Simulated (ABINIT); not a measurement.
GaAs (F-43m), treated twice.

The structure is cubic, space group F-43m (No. 216). The conventional cell has a = 5.654 Å, b = 5.654 Å, c = 5.654 Å, α = 90.00°, β = 90.00°, γ = 90.00°. Nearest to Ga lie 4 As at 2.45 Å. Nearest to As lie 4 Ga at 2.45 Å. Farther neighbours are not listed.

```cif
data_structure
_symmetry_space_group_name_H-M 'P 1'
_symmetry_Int_Tables_number 1
_cell_length_a 3.9978
_cell_length_b 3.9978
_cell_length_c 3.9978
_cell_angle_alpha 60.000
_cell_angle_beta 60.000
_cell_angle_gamma 60.000
_cell_volume 45.18
loop_
_atom_site_label
_atom_site_type_symbol
_atom_site_fract_x
_atom_site_fract_y
_atom_site_fract_z
_atom_site_occupancy
Ga1 Ga 0.00000 0.00000 0.00000 1
As2 As 0.25000 0.25000 0.25000 1
```

The cell and positions come from the Crystallography Open Database and are kept as given unless a step says otherwise.

The first (ABINIT, G0W0 on PBE, norm-conserving files, 4×4×4 mesh, 140 bands, screening to 163.3 eV, Godby-Needs plasmon pole) moved the gap on the mesh from 0.51 eV to 1.13 eV.

What gap does the second give (ABINIT, evGW0 on PBE, norm-conserving files, 4×4×4 mesh, 140 bands, screening to 163.3 eV, Godby-Needs plasmon pole, carried to self-consistency)?

1.19 eV, that is +0.07 eV from the first. Updating the levels in G widens the gap a little.

The 4×4×4 mesh is coarse for this cell, which bears on the long-range parts of exchange and screening.

On this mesh the RPA ε∞ passes 90, more than nearly any semiconductor shows; a coarse mesh does this where one point with a narrow direct gap carries much weight. The screening is then too strong, and the G0W0 gap should not be taken as the material's.

Wall times in the study that this comes from, which may hold more runs than are used here (ABINIT, PBE, GaAs, 2 atoms, cutoff 45 Ha), all on 8 MPI ranks of Arm Neoverse N1, shared host:

| run | k-mesh | bands | screening cutoff | frequencies | runs | wall time |
| --- | --- | --- | --- | --- | --- | --- |
| SCF | 6×6×6 | – | – | – | 1 | 23 s |
| states at fixed density | 4×4×4 | 148 | – | – | 1 | 1.8 min |
| screening | 4×4×4 | 140 | 6 Ha | plasmon pole | 1 | 65 s |
| G0W0 self-energy | 4×4×4 | 140 | 6 Ha | plasmon pole | 1 | 8.2 s |
| evGW0 self-energy, one cycle | 4×4×4 | 140 | 6 Ha | plasmon pole | 4 | 80 to 81 s each |

Each time is that of one step. Some steps read the files of earlier runs, which need not all be listed here.

[Paths, hosts, dates, memory and timing lines, banners, echoed tables and standing remarks are left out of the program output.]

[Logs are printed without paths, hosts, clocks, repeated set-up lines and the standing remarks that a program may print on its own settings, such as how far it seeks lower states.]

[Runs of the session that timed out or met a known fault of the program may be left out.]

[Hosts, paths, dates, database ids (printed as entryN), source tags and the programs' standing remarks are cut or masked in the printed files.]

[G0W0 gaps are taken among the corrected bands and points alone; a level outside them can change the order at an edge.]

[Where the unnamed code stands beside ABINIT at settings called matched, ABINIT's density can come from a denser mesh and the files from another edition; pairs whose starting gaps differed by over 0.03 eV were left out, so agreement reads better than it is.]
